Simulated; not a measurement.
**Quasiparticle gap of MoS2 (2H monolayer)**

Wanted: the fundamental gap of MoS2 (2H monolayer) with a many-body correction, and what it costs.

Calculated with an electronic-structure code; HSE06, then G0W0 on it, plane waves, PAW.

**Experimental background.**

- Gap 2.33 eV: quasiparticle gap onset from absorbance critical point analysis; optical absorbance, critical point analysis; 300 K; monolayer (exfoliated monolayer on hBN) on hBN (“Impact of intrinsic and extrinsic imperfections on the electronic and optical properties of MoS2”, 2019, arxiv:1905.01242).

- Gap 1.88 eV: direct optical gap from band-edge PL peak; photoluminescence; monolayer (exfoliated monolayer on Pt/Cr/SiO2/Si) (“Mechanically Modulated Tunneling Resistance in Monolayer MoS2”, 2013, arxiv:1311.3608).

- Gap 2.44 eV: quasiparticle gap onset from absorbance critical point analysis; optical absorbance, critical point analysis; 300 K; monolayer (exfoliated monolayer on SiO2/Si) on SiO2 (“Impact of intrinsic and extrinsic imperfections on the electronic and optical properties of MoS2”, 2019, arxiv:1905.01242).

- Gap 1.85 eV: direct optical gap from PL peak; photoluminescence, 532 nm; 300 K; monolayer (APCVD monolayer on SiO2/Si) on SiO2/Si (“Fabrication and Characterization of MoS2/h-BN and WS2/h-BN Heterostructures”, 2020, pmc:7765550).

- Gap 2 eV: quasiparticle gap from STS, about 4 nm away from grain boundary; scanning tunnelling spectroscopy; 300 K; monolayer on HOPG (“Evolution of Metastable Defects and Its Effect on the Electronic Properties of MoS2 Films”, 2018, pmc:5928116).

This is a selection; 32 further reports are not listed.

This is a report of a sequence of runs, with most program output left out.

In doubt: masses and optical values from hybrid runs of this build are listed as unsure (step 3), which bears on the screening that GW takes from such a start.

## 1. Set-up

The cell holds 3 atoms: 1 Mo and 2 S. Cell: a = 3.185 Å, b = 3.185 Å, c = 29.500 Å, α = 90.0°, β = 90.0°, γ = 120.0°. Vacuum lies along c.

The structure was relaxed with PBE. The runs that relaxed it are not among those shown. The default PAW set here is soft_2. Its files were made with PBE. The Coulomb interaction is cut off across the vacuum.

## 2. The starting point: HSE06

HSE06 mixes in a quarter of exact exchange at short range. Exchange couples all pairs of k points, which makes a full band path dear, so levels are read on the mesh and at chosen points.

This step: DFT, HSE06, plane waves, PAW.

input.yaml

```yaml
crystal:
  lattice:
    - [3.1845368756, 0.0, 0.0]
    - [-1.5922684378, 2.7578898336, 0.0]
    - [0.0, 0.0, 29.5]
  atoms:
    - { symbol: Mo, position: [0.3333333333, 0.6666666667, 0.5] }
    - { symbol: S, position: [0.6666666667, 0.3333333333, 0.5529685483] }
    - { symbol: S, position: [0.6666666667, 0.3333333333, 0.4470314517] }
  periodic: [true, true, false]
kpoints:
  mp_grid: { grid: [9, 9, 1] }
  band_path:
    path: [[0.0, 0.0, 0.0], [0.5, 0.0, 0.0], [0.3333333333, 0.3333333333, 0.0]]
    npoints: 1
hamiltonian:
  xc: hse06
scf:
  occupations: { method: fixed }
  n_extra_bands: 5
  convergence: { dr2_threshold: 1.0e-10 }
output:
  eigenvalues: true
```

Started as:

```
$ dft run input.yaml --threads 3 --pin off --max-ram 64512MiB --backend cuda --events-out ev --progress --plain --runs-dir out --devices 1 --max-vram 24GiB  # rebuilt from the run's record
```

It took 23 s on 1 × NVIDIA H100 80GB HBM3 (shared by 3 runs) with 3 threads of AMD EPYC 7R13 (Zen 3), shared host; peak memory 1.6 GiB; 30 s of CPU time.

This step gave:

| Quantity | Value |
| --- | --- |
| gap | 2.128 eV |
| valence top at | K |
| conduction bottom at | K |
| least direct gap | 2.128 eV |
| cell height | 29.5 Å |
| thickness between outer atoms | 3.125 Å |
| ionisation potential (top face) | 6.384 eV |
| electron affinity (top face) | 4.257 eV |
| exact-exchange fraction | 0.25 |

The gap is direct, at (0.333, 0.333, 0.000).

## 3. The quasiparticle correction

G0W0 replaces the xc potential by the self-energy, built once from these orbitals. Only a window of levels is corrected, while the sums run over the empty bands that the input names.

This step: G0W0 on HSE06, plane waves, PAW.

input.yaml, the sections that differ from step 2:

```yaml
kpoints:
  mp_grid: { grid: [12, 12, 1] }
scf:
  occupations: { method: fixed }
gw:
  n_empty_bands: 195
  ecut_chi: 48.0
  qp_bands: [v2, c2]
  qp_kpoints: band_edges
  screening: { model: contour_deformation }
# crystal, hamiltonian: as in step 2
# output: removed
```

Wall time 67 s (1 × NVIDIA H100 80GB HBM3 (shared by 3 runs) with 3 threads); peak memory 2.5 GiB; 1.7 min of CPU time.

Numbers from this step:

```
bands summed                                 : 208
plane waves in the screening matrix          : 183
q-points in the mesh                         : 144
G0W0 gap on the mesh                         : 2.637 eV
k of the valence top                         : 0.3333, 0.3333, 0
k of the conduction bottom                   : 0.3333, 0.3333, 0
starting gap on the mesh                     : 2.127 eV
Z at the valence top                         : 0.7564
Z at the conduction bottom                   : 0.7539
least direct G0W0 gap on the computed points : 2.637 eV
```

The gap on the mesh goes from 2.13 eV to 2.64 eV, a correction of +0.51 eV. Between the two edge states, bare exchange in place of the xc potential would open the gap by 4.07 eV, and correlation takes back 3.56 eV.

Limits: finite bands, cutoff and mesh; no spin-orbit coupling. v1 is the top filled band, c1 the lowest empty one. Levels before and after the correction, in eV, zero at the valence-band top of each column:

```
       conduction bottom  valence top
HSE06               2.13         0.00
 G0W0               2.64         0.00
```

```
                    level  occupation  energy (eV)
HSE06  (0.333 0.333 0) v2           2       -2.541
HSE06  (0.333 0.333 0) v1           2        0.000
HSE06  (0.333 0.333 0) c1           0        2.127
HSE06  (0.333 0.333 0) c2           0        3.863
 G0W0  (0.333 0.333 0) v2           2       -2.578
 G0W0  (0.333 0.333 0) v1           2        0.000
 G0W0  (0.333 0.333 0) c1           0        2.637
 G0W0  (0.333 0.333 0) c2           0        4.182
```

How the two edges are built up, in eV (the quasiparticle level is the starting level plus Σx plus Σc less Vxc):

```
 run               edge  start      Σx     Σc     Vxc     Z     QP
G0W0        valence top  -6.38  -19.04   0.53  -18.90  0.76  -5.99
G0W0  conduction bottom  -4.26  -16.09  -3.03  -20.02  0.75  -3.36
```

For a hybrid start, Vxc holds its share of exact exchange.

## 4. Outcome

- HSE06 gap: 2.13 eV, direct
- G0W0 gap on the mesh: 2.64 eV, from k = (0.333, 0.333, 0.000) to k = (0.333, 0.333, 0.000)
- GW settings: 12×12×1 mesh, 195 empty bands, screening to 48 eV
- known limits: not at the basis limit; no spin-orbit coupling

G0W0 changes the gap by +0.51 eV, from 2.13 eV to 2.64 eV on the mesh: the valence edge shifts by +0.39 eV and the conduction edge by +0.90 eV on the run's own scale; in a sheet such absolute shifts are far from their band limit. Z is 0.76 and 0.75 at the edges, as usual for well-defined quasiparticles. The GW step took 67 s, about 2.9 times the 23 s of the HSE06 step. Bands and cutoff are finite, so the gap is not at the basis limit. The miss can reach some tenths of an eV and take either sign; the mesh is an error of its own. Against experiment, by G0W0@HSE06: the gap of 2.64 eV lies +0.31 eV from the measured 2.33 eV (electronic, 300 K, on hBN, 2019); the direct gap of 2.64 eV lies +0.76 eV from the measured 1.88 eV (exciton, 2013); the gap of 2.64 eV lies +0.20 eV from the measured 2.44 eV (electronic, 300 K, on SiO2, 2019); the direct gap of 2.64 eV lies +0.79 eV from the measured 1.85 eV (exciton, 300 K, on SiO2/Si, 2020); the gap of 2.64 eV lies +0.64 eV from the measured 2 eV (electronic, 300 K, on HOPG, 2018). An exciton line or allowed optical edge lies below the quasiparticle gap by the binding energy; a forbidden edge can push the onset above it. The computed sheet is free-standing; a substrate or cover screens it further and lowers both gap and binding, while the exciton line moves little. The calculation has static nuclei and no excitons; a measured gap holds zero-point and thermal motion, which mostly lowers it. The many-body steps are scalar-relativistic: spin-orbit coupling is not in them.

[Paths, hosts, dates, memory and timing lines, banners, echoed tables and standing remarks are left out of the program output.]

[Logs are printed without paths, hosts, clocks, repeated set-up lines and the standing remarks that a program may print on its own settings, such as how far it seeks lower states.]

[Runs of the session that timed out or met a known fault of the program may be left out.]

[Cells called generated may have been cut or substituted from an entry of the Crystallography Open Database or the Materials Project.]

[Hosts, paths, dates, database ids (printed as entryN), source tags and the programs' standing remarks are cut or masked in the printed files.]
